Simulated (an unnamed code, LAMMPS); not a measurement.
## Liquid hydrogen fluoride at 273 K (98 atoms): cost and accuracy of settings

One fixed geometry of liquid hydrogen fluoride at 273 K (98 atoms) is solved on a ladder of settings. A setting counts as converged where the r.m.s. difference of forces stays under 1 % of the r.m.s. force.

Calculated with the unnamed code; Kohn-Sham DFT, PBE, PAW (set soft_2), plane waves.

Measured values to set the calculation against. Intramolecular bond length from neutron diffraction on liquid DF at 293 K by Deraman et al. (1985), quoted for comparison with the model (as quoted in “Towards an effective potential for the monomer, dimer, hexamer, solid   and liquid forms of hydrogen fluoride”, 1999, arxiv:cond-mat/9903051): nearest F–H distance 0.958 Å at 293 K; nearest F–F distance 2.56 Å at 293 K.

**1. Starting point**

The cell holds 98 atoms: 49 F and 49 H. Cell: a = 11.756 Å, b = 11.756 Å, c = 11.756 Å, α = 90.0°, β = 90.0°, γ = 90.0°. 49 hydrogen fluoride placed at random, at 1 g/cm³; overlaps pushed apart, then 10 ps at 373 K with a harmonic two-site HF with charges of 0.5 e and a 12-6 site on F. Snapshot after 20 ps at 273 K and fixed volume.

Limits known from the start: The starting topology of bonds comes from the classical model, and needn't be the one that DFT or experiment would give. Sampling is at Γ alone, for a cell whose shortest periodic width is 12 Å.

**2. The classical run that made the cell**

A classical potential makes the cell.

This step: classical MD, a harmonic two-site HF with charges of 0.5 e and a 12-6 site on F (LAMMPS 22 Jul 2025 - Update 4).

Contents of in.lmp:

```
# liquid hydrogen fluoride
units real
atom_style full
boundary p p p
bond_style harmonic
angle_style harmonic
dihedral_style opls
improper_style harmonic
special_bonds lj 0 0 0.5 coul 0 0 0.75
read_data data.lmp
neigh_modify delay 0 every 1 check yes one 4000
comm_modify cutoff 12.0
timestep 0.5
thermo_style custom step time temp pe press density
thermo_modify norm yes
# push overlapping molecules apart
pair_style soft 2.6
pair_coeff * * 0.0
variable a equal ramp(1,60)
fix ad all adapt 1 pair soft a * * v_a
velocity all create 373 694828 mom yes dist gaussian
fix lim all nve/limit 0.03
fix lan all langevin 373 373 50 694829 zero yes
thermo 1000
run 3000 post no
unfix ad
pair_style lj/cut/coul/long 9.0
pair_modify mix arithmetic tail yes
pair_coeff 1 1 0.1200 2.8300   # F
pair_coeff 2 2 0.0000 1.0000   # H
kspace_style pppm 1.0e-4
thermo 100
minimize 1e-5 1e-3 300 3000
reset_timestep 0
# [... 14 lines left out ...]
compute msd all msd com yes
thermo 5000
fix md all nvt temp 273 273 100
run 20000 post no
print "== T273: mean square displacement over the hold $(c_msd[4]:%.2f) A^2"
unfix md
uncompute msd
write_dump all custom T273.dump id type xs ys zs modify sort id
```

Command:

```
$ lmp -in in.lmp -log none -nocite
```

Numbers of over 12 decimals in the logs are rounded to 6 here.

The log of the run:

```text
LAMMPS (22 Jul 2025 - Update 4)
Reading data file ...
  orthogonal box = (0 0 0) to (11.75571 11.75571 11.75571)
  98 atoms
  orthogonal box = (0 0 0) to (11.75571 11.75571 11.75571)
  49 bonds
   Step          Time           Temp          PotEng         Press         Density
         0   0              373            0.18575158    -11695.633      1.0019995
      1000   500            381.66603      0.43362431     5695.4033      1.0019995
      2000   1000           341.55713      0.30643504     10996.806      1.0019995
      3000   1500           365.48828      0.36219077     13739.554      1.0019995
PPPM initialization ...
  G vector (1/distance) = 0.30877468
  grid = 8 8 8
  estimated relative force accuracy = 2.5625825e-05
   Step          Time           Temp          PotEng         Press         Density
      3000   1500           365.48828      0.52742015     6673.7923      1.0019995
[... 13 lines left out ...]
      2000   1000           390.52117     -5.4558151     -376.0355       1.0019995
   Step          Time           Temp          PotEng         Press         Density
      2000   1000           390.52117     -5.4558151     -376.0355       1.0019995
[... 5 lines left out ...]
   Step          Time           Temp          PotEng         Press         Density
[... 4 lines left out ...]
   Step          Time           Temp          PotEng         Press         Density
[... 2 lines left out ...]
     25000   24000          292.71133     -5.9139963     -3265.9812      1.0019995
     30000   29000          314.30725     -5.8119016     -1931.1743      1.0019995
     35000   34000          270.98945     -5.8774954     -3337.9996      1.0019995
     37000   36000          262.58692     -5.9123634     -1534.4941      1.0019995
== T273: mean square displacement over the hold 19.64 A^2
```

The input also reads data.lmp (atoms, bonds and types; not printed here).

**3. Plane-wave single point**

This run is the reference for what follows, at a cutoff of 420 eV.

Contents of input.yaml:

```yaml
crystal:
  lattice:
    - [11.75571, 0.0, 0.0]
    - [0.0, 11.75571, 0.0]
    - [0.0, 0.0, 11.75571]
  atoms:
    - { symbol: F, position: [0.93739, 0.61838, 0.2253] }
    - { symbol: H, position: [0.89507, 0.59933, 0.29211] }
    - { symbol: F, position: [0.25471, 0.0547, 0.69314] }
    - { symbol: H, position: [0.23039, 0.09618, 0.62808] }
    - { symbol: F, position: [0.26603, 0.59632, 0.38926] }
    - { symbol: H, position: [0.24514, 0.56152, 0.31721] }
    - { symbol: F, position: [0.37927, 0.39213, 0.32718] }
    - { symbol: H, position: [0.44867, 0.38831, 0.2797] }
    - { symbol: F, position: [0.74107, 0.29663, 0.58954] }
    - { symbol: H, position: [0.70774, 0.35819, 0.54628] }
    - { symbol: F, position: [0.9935, 0.49209, 0.86643] }
    - { symbol: H, position: [0.05436, 0.54406, 0.85269] }
    - { symbol: F, position: [0.98846, 0.20422, 0.09211] }
    - { symbol: H, position: [0.94306, 0.15385, 0.04988] }
    - { symbol: F, position: [0.93518, 0.95349, 0.65429] }
    - { symbol: H, position: [0.99308, 0.90494, 0.61915] }
    - { symbol: F, position: [0.77139, 0.50913, 0.77986] }
    - { symbol: H, position: [0.83445, 0.50929, 0.7238] }
    - { symbol: F, position: [0.75722, 0.92765, 0.45424] }
    - { symbol: H, position: [0.77507, 0.99192, 0.5034] }
    - { symbol: F, position: [0.0839, 0.34334, 0.18689] }
    - { symbol: H, position: [0.05573, 0.27343, 0.15055] }
    - { symbol: F, position: [0.91582, 0.08974, 0.27098] }
    - { symbol: H, position: [0.89094, 0.02964, 0.22598] }
    - { symbol: F, position: [0.19042, 0.14717, 0.53206] }
    - { symbol: H, position: [0.13544, 0.1712, 0.48293] }
    - { symbol: F, position: [0.63743, 0.60459, 0.35912] }
    - { symbol: H, position: [0.62881, 0.68748, 0.35092] }
    - { symbol: F, position: [0.41999, 0.14168, 0.26052] }
    - { symbol: H, position: [0.40175, 0.18087, 0.19012] }
    - { symbol: F, position: [0.52865, 0.38565, 0.21139] }
    - { symbol: H, position: [0.59467, 0.39344, 0.16748] }
    - { symbol: F, position: [0.86061, 0.59754, 0.41056] }
    - { symbol: H, position: [0.8313, 0.65067, 0.46326] }
    - { symbol: F, position: [0.44942, 0.06622, 0.45244] }
    - { symbol: H, position: [0.4468, 0.09733, 0.37601] }
    - { symbol: F, position: [0.64704, 0.4248, 0.4609] }
    - { symbol: H, position: [0.65097, 0.48976, 0.41228] }
    - { symbol: F, position: [0.6206, 0.41158, 0.84832] }
    - { symbol: H, position: [0.69, 0.44492, 0.81912] }
    - { symbol: F, position: [0.23228, 0.74909, 0.49813] }
    - { symbol: H, position: [0.25337, 0.68694, 0.45223] }
    - { symbol: F, position: [0.27974, 0.80765, 0.26542] }
    - { symbol: H, position: [0.33192, 0.77813, 0.21416] }
    - { symbol: F, position: [0.09402, 0.84714, 0.28564] }
    - { symbol: H, position: [0.17589, 0.84456, 0.29918] }
    - { symbol: F, position: [0.89967, 0.71306, 0.05332] }
    - { symbol: H, position: [0.93047, 0.68098, 0.12366] }
    - { symbol: F, position: [0.10716, 0.86555, 0.60292] }
    - { symbol: H, position: [0.14908, 0.8157, 0.55358] }
    - { symbol: F, position: [0.1269, 0.81225, 0.88546] }
    - { symbol: H, position: [0.1552, 0.8914, 0.8847] }
    - { symbol: F, position: [0.71326, 0.38744, 0.11912] }
    - { symbol: H, position: [0.78014, 0.38804, 0.07079] }
    - { symbol: F, position: [0.78343, 0.7063, 0.55877] }
    - { symbol: H, position: [0.77344, 0.75796, 0.62467] }
    - { symbol: F, position: [0.20568, 0.36432, 0.44571] }
    - { symbol: H, position: [0.2797, 0.35969, 0.41383] }
    - { symbol: F, position: [0.48314, 0.33375, 0.958] }
    - { symbol: H, position: [0.54166, 0.3764, 0.91576] }
    - { symbol: F, position: [0.82415, 0.83442, 0.91054] }
    - { symbol: H, position: [0.86335, 0.78218, 0.96708] }
    - { symbol: F, position: [0.92719, 0.92152, 0.16016] }
    - { symbol: H, position: [0.98716, 0.87966, 0.19305] }
    - { symbol: F, position: [0.03625, 0.41533, 0.52171] }
    - { symbol: H, position: [0.10872, 0.39119, 0.49309] }
    - { symbol: F, position: [0.37466, 0.23888, 0.08621] }
    - { symbol: H, position: [0.43085, 0.2634, 0.03042] }
    - { symbol: F, position: [0.14437, 0.62099, 0.85614] }
    - { symbol: H, position: [0.1532, 0.70322, 0.86384] }
    - { symbol: F, position: [0.48661, 0.93145, 0.59266] }
    - { symbol: H, position: [0.47477, 0.98843, 0.53804] }
    - { symbol: F, position: [0.44387, 0.74411, 0.91021] }
    - { symbol: H, position: [0.46785, 0.77788, 0.83657] }
    - { symbol: F, position: [0.83095, 0.03885, 0.7981] }
    - { symbol: H, position: [0.87536, 0.00017, 0.73824] }
    - { symbol: F, position: [0.37332, 0.7363, 0.09335] }
    - { symbol: H, position: [0.39535, 0.72136, 0.01759] }
    [... 14 atom lines left out ...]
    - { symbol: F, position: [0.91232, 0.49967, 0.64484] }
    - { symbol: H, position: [0.96863, 0.48382, 0.58361] }
    - { symbol: F, position: [0.65531, 0.79443, 0.34816] }
    - { symbol: H, position: [0.69143, 0.84638, 0.40142] }
    - { symbol: F, position: [0.89559, 0.08541, 0.97179] }
    - { symbol: H, position: [0.87389, 0.06291, 0.89343] }
kpoints:
  mp_grid: { grid: [1, 1, 1] }
hamiltonian:
  xc: pbe
scf:
  occupations: { method: fixed }
output:
  forces: true
  stress: true
  populations: intrinsic
  dos:
    method: { smearing: { sigma: 0.15 } }
    de: 0.1
    projected: { site_lists: { F: [F], H: [H] } }
  eigenvalues: true
  write_density: true
  write_potential: true
  volumetric_format: npy
  elf: true
```

Command:

```
$ dft run input.yaml --threads 4 --pin off --max-ram 8192MiB --backend cpu --events-out ev --progress --plain --runs-dir out
```

The log of the run:

```text
Engine: dft, x86_64-unknown-linux-gnu
Pseudopotentials: kind: paw
Pseudopotential: F, paw, valence charge 7, recommended cutoff 420 eV (normal), F.paw
Pseudopotential: H, paw, valence charge 1, recommended cutoff 420 eV (normal), H.paw
[... 5 lines on functional and potentials left out ...]
Crystal: 98 atoms, lattice volume = 1624.601 Å³
Basis set: ecut = 420 eV, 31559 PW (Γ), exchange–correlation on 160×160×160 points (8 copies of the dense FFT grid, shifted against one another)
Bands: 294, of which v1, the nominal top of the filled ones, is band 196 counted from 1 (195 counted from 0)
Symmetry: 1 space group operations
Space group: P1 (ITA 1), of the structure as read, at distance tolerance 1.2e-4 Å
k-points: 1
[... 5 lines on functional and potentials left out ...]
Initial density: superposition of atomic densities (neutral atoms: chi_scale 0, normalization atom), corrected by the library's trained network
Initial wavefunctions: pseudopotential atomic-orbital guess
Functional: x = pbe(κ = 0.804, μ = 0.219515), c = pbe(β = 0.066725)
SCF iter   1: F=—  HF=-40397.064548 eV  |F-HF|=—  |Δ(HF+E_count)|=         —  Δρ=4.01e-3  dr2=2.24e-1  ethr=1.77e-3  ⟨swp⟩=5.0  Hψ=947  notcnv=0  defer=95
preconditioner: auto → Resta (q_TF=auto, 2.153 Å⁻¹)  ε∞=1.9  [insulator: Δε(μ)=7.231 eV  Ē_g=19.682 eV  n_scr=256 (ndim 8)  ℏωp=18.2 eV  f_vac=0.506  ε∞_Penn≈1.9]
SCF iter   2: F=—  HF=-40396.992110 eV  |F-HF|=—  |Δ(HF+E_count)|=   7.24e-2  Δρ=1.73e-3  dr2=4.79e-2  ethr=5.72e-5  ⟨swp⟩=2.0  Hψ=489  notcnv=0  defer=95
SCF iter   3: F=—  HF=-40396.988246 eV  |F-HF|=—  |Δ(HF+E_count)|=   3.86e-3  Δρ=6.69e-4  dr2=9.84e-3  ethr=1.22e-5  ⟨swp⟩=3.0  Hψ=354  notcnv=0  defer=96
SCF iter   4: F=—  HF=-40396.985798 eV  |F-HF|=—  |Δ(HF+E_count)|=   2.45e-3  Δρ=2.23e-4  dr2=8.10e-4  ethr=2.51e-6  ⟨swp⟩=3.0  Hψ=353  notcnv=0  defer=96
SCF iter   5: F=—  HF=-40396.985479 eV  |F-HF|=—  |Δ(HF+E_count)|=   3.19e-4  Δρ=1.06e-4  dr2=1.21e-4  ethr=2.07e-7  ⟨swp⟩=2.0  Hψ=378  notcnv=0  defer=96
SCF iter   6: F=—  HF=-40396.985468 eV  |F-HF|=—  |Δ(HF+E_count)|=   1.08e-5  Δρ=3.56e-5  dr2=1.32e-5  ethr=3.08e-8  ⟨swp⟩=3.0  Hψ=422  notcnv=0  defer=96
SCF iter   7: F=—  HF=-40396.985395 eV  |F-HF|=—  |Δ(HF+E_count)|=   7.23e-5  Δρ=8.08e-6  dr2=1.05e-6  ethr=3.38e-9  ⟨swp⟩=2.0  Hψ=487  notcnv=0  defer=96
SCF iter   8: F=—  HF=-40396.985398 eV  |F-HF|=—  |Δ(HF+E_count)|=   2.40e-6  Δρ=4.27e-6  dr2=2.01e-7  ethr=2.67e-10  ⟨swp⟩=3.0  Hψ=404  notcnv=0  defer=96
SCF iter   9: F=-40396.985398 eV  HF=-40396.985398 eV  |F-HF|=1.01e-7  |Δ(HF+E_count)|=   3.08e-7  Δρ=1.42e-6  dr2=2.66e-8  ethr=2.55e-11  ⟨swp⟩=24.0  Hψ=3193  notcnv=0
SCF 1 converged in 9 iterations: F = -40396.985398 eV  dr2 = 2.66e-8
  greatest PAW one-centre occupation: 0.930 electrons in one spin orbital (limit 2), on the F atom at site 62 (counted from 0), in its partial waves of l = 0
WARN: The output density's exchange-correlation potential varies sharply where the density is thin. Do not read a vacuum level from v_tot or v_xc, or from such a field of the output density. On a cell that repeats whose density bears no net charge and no dipole along the vacuum's axis use v_es (v_loc + v_h of the components); [...]
SCF converged after 9 iterations
Free energy (F): -40396.985398 eV
Harris-Foulkes:  -40396.985398 eV  (|F-HF|=1.01e-7)
Internal energy: -40396.985398 eV  (E = F + TS)
E sigma→0 (E₀):  -40396.985398 eV
Fermi energy:    -5.894865 eV
--- Per-component energies (eV) ---
  E_band       = -5171.821212
  E_kinetic    = 10769.203145
  E_local      = -52345.819753  (includes V_loc(G=0)·N_el)
  E_nonlocal   = 3694.206982
  E_hartree    = 20767.778391
  E_xc         = -4310.580859
  E_vxc        = -5528.760554  (∫ρ·V_xc dr)
  E_paw        = -9875.363919  (= ΣΔE_a)
  E_vpaw       = -3296.245242  (= ΣTr[D̂ρ^β])
  E_aug_tail   = 0.051121  (compensation charges beyond the density's cutoff)
  E_ewald      = -9096.460507
  E_smearing   = -0.000000  (= −TS)
  E_closure    = 0.000000  (closes the sum)
  Σ components = -40396.985398   (vs F -40396.985398, Δ=0.00e0)
--- Forces (eV/Å), atoms counted from 1 ---
  atom   1  F      0.92720660    -0.25518306    -0.73598305
  atom   2  H     -0.37809820     0.37773707     0.70772886
  atom   3  F      1.12949752    -0.50588492     0.59487032
  atom   4  H     -0.70752833     0.41203727    -0.56563279
  atom   5  F      0.82847086    -0.78182871    -0.06568104
  atom   6  H     -0.58458825    -0.38233714    -0.20222196
  atom   7  F     -0.62034980    -0.08433198     0.74831539
  atom   8  H     -0.98866644     0.05427144     0.84554250
  atom   9  F      0.16418422     0.38667152     0.76771846
  atom  10  H     -0.03657438     0.00679010    -0.49297970
  atom  11  F     -1.03487595    -1.17179341    -0.12899895
  atom  12  H      0.81183335     1.03244843     0.32666296
  atom  13  F      1.10398039     1.17255017     1.12779104
  atom  14  H     -0.78676403    -1.09890763    -1.41788392
[...]
atom  97  F     -0.08992035    -0.35929999     0.84296779
  atom  98  H     -0.01604253     0.09173880    -0.05122966
  max |Σ_I F_I| component: 3.19e-5 eV/Å
--- Stress (GPa, compression-positive) ---
        2.796754       0.357887      -0.613198
        0.357887       3.377337       0.104968
       -0.613198       0.104968       3.699076
  P = ⅓ Tr σ = 3.2911 GPa (32.911 kbar)
--- Band table (eV) ---
  k-point 0: bands = ["-28.6499", "-28.5895", "-28.4903", "-28.3786", [... 278 levels ...], "8.7603", "8.8011", "8.9127", "8.9681", "8.9972", "9.1799", "9.2199", "9.2434", "9.2938", "9.3573", "9.4422", "9.4790"]
--- intrinsic populations: 98 sites ---
  site symbol       q [e]
     0      F      7.4737
     1      H      0.5124
     2      F      7.4634
[...]
97      H      0.5285
  spilling = 0.000000 (of n_electrons = 392.000000)
```

Wall time 7.7 s (4 threads of Intel Xeon 6975P-C (Granite Rapids), shared host); peak memory 1.6 GiB.

The column dr2 measures how far the density is from self-consistency, as an energy; F and HF (Harris–Foulkes) agree once it is small.

The program notes that the exchange-correlation potential is rough where the density is thin.

Numbers from this run:

```yaml
free_energy: -40396.9854 eV
free_energy_per_atom: -412.2141 eV/atom
scf_cycles: 9
pressure: 3.291 GPa
r_m_s_force_component: 0.6899 eV/Å
longest_force: 2.93 eV/Å
fermi_energy: -5.895 eV
spacing_of_highest_filled_and_lowest_empty_level: 7.103 eV
```

The r.m.s. force component of 0.69 eV/Å and the pressure of 3.3 GPa set the scale for the differences below.

**4. Functional PBEsol**

PBEsol restores the gradient expansion of exchange for slowly varying densities and usually gives shorter bonds in solids than PBE.

This step: Kohn-Sham DFT, PBEsol, PAW (set soft_2), plane waves (unnamed code).

input.yaml, the sections that differ from step 3:

```yaml
hamiltonian:
  xc: pbesol
output:
  forces: true
  stress: true
  populations: true
  dos:
    method: { smearing: { sigma: 0.15 } }
    de: 0.1
    projected: { site_lists: { F: [F], H: [H] } }
  eigenvalues: true
# crystal, kpoints, scf: as in step 3
```

The log of the run:

```text
[...]
Crystal: 98 atoms, lattice volume = 1624.601 Å³
Basis set: ecut = 420 eV, 31559 PW (Γ), exchange–correlation on 160×160×160 points (8 copies of the dense FFT grid, shifted against one another)
Bands: 294, of which v1, the nominal top of the filled ones, is band 196 counted from 1 (195 counted from 0)
Symmetry: 1 space group operations
[...]
k-points: 1
[...]
SCF iter   1: F=—  HF=-40001.921454 eV  |F-HF|=—  |Δ(HF+E_count)|=         —  Δρ=5.90e-3  dr2=3.14e-1  ethr=1.77e-3  ⟨swp⟩=5.0  Hψ=964  notcnv=0  defer=95
[...]
SCF iter   8: F=—  HF=-40001.908677 eV  |F-HF|=—  |Δ(HF+E_count)|=   9.61e-7  Δρ=5.39e-6  dr2=2.90e-7  ethr=2.52e-10  ⟨swp⟩=3.0  Hψ=404  notcnv=0  defer=96
SCF iter   9: F=-40001.908677 eV  HF=-40001.908677 eV  |F-HF|=4.76e-8  |Δ(HF+E_count)|=   8.39e-8  Δρ=1.15e-6  dr2=1.79e-8  ethr=2.55e-11  ⟨swp⟩=19.0  Hψ=2386  notcnv=0
SCF 1 converged in 9 iterations: F = -40001.908677 eV  dr2 = 1.79e-8
[...]
SCF converged after 9 iterations
Free energy (F): -40001.908677 eV
[...]
Internal energy: -40001.908677 eV  (E = F + TS)
E sigma→0 (E₀):  -40001.908677 eV
Fermi energy:    -5.886332 eV
[...]
Σ components = -40001.908677   (vs F -40001.908677, Δ=0.00e0)
--- Forces (eV/Å), atoms counted from 1 ---
  atom   1  F      0.94625796    -0.14322305    -0.91310303
  atom   2  H     -0.46889498     0.35567156     0.88815795
  atom   3  F      1.07869890    -0.59132318     0.78982302
  atom   4  H     -0.78427447     0.51880183    -0.74929090
[...]
atom  98  H     -0.07502446     0.04021929    -0.22005120
  max |Σ_I F_I| component: 3.55e-5 eV/Å
--- Stress (GPa, compression-positive) ---
        2.426893       0.328379      -0.571525
        0.328380       2.930586       0.142420
       -0.571525       0.142420       3.137101
  P = ⅓ Tr σ = 2.8315 GPa (28.315 kbar)
--- Band table (eV) ---
[...]
--- Löwdin populations: 98 sites ---
  site symbol       q [e]
     0      F      7.4254
     1      H      0.5060
     2      F      7.4131
[...]
97      H      0.5227
  spilling = 0.006755 (of n_electrons = 392.000000)
```

The job ended after 7.1 s (4 threads; peak memory 1.7 GiB).

Forces differ from the reference by 123 meV/Å r.m.s., 18 % of their size; the pressure by -0.46 GPa and the gap by +0.12 eV.

[end of part 1 of 3]

[Logs are printed without paths, hosts, clocks, repeated set-up lines and the standing remarks that a program may print on its own settings, such as how far it seeks lower states.]

[Hosts, paths, dates, database ids (printed as entryN), source tags and the programs' standing remarks are cut or masked in the printed files.]
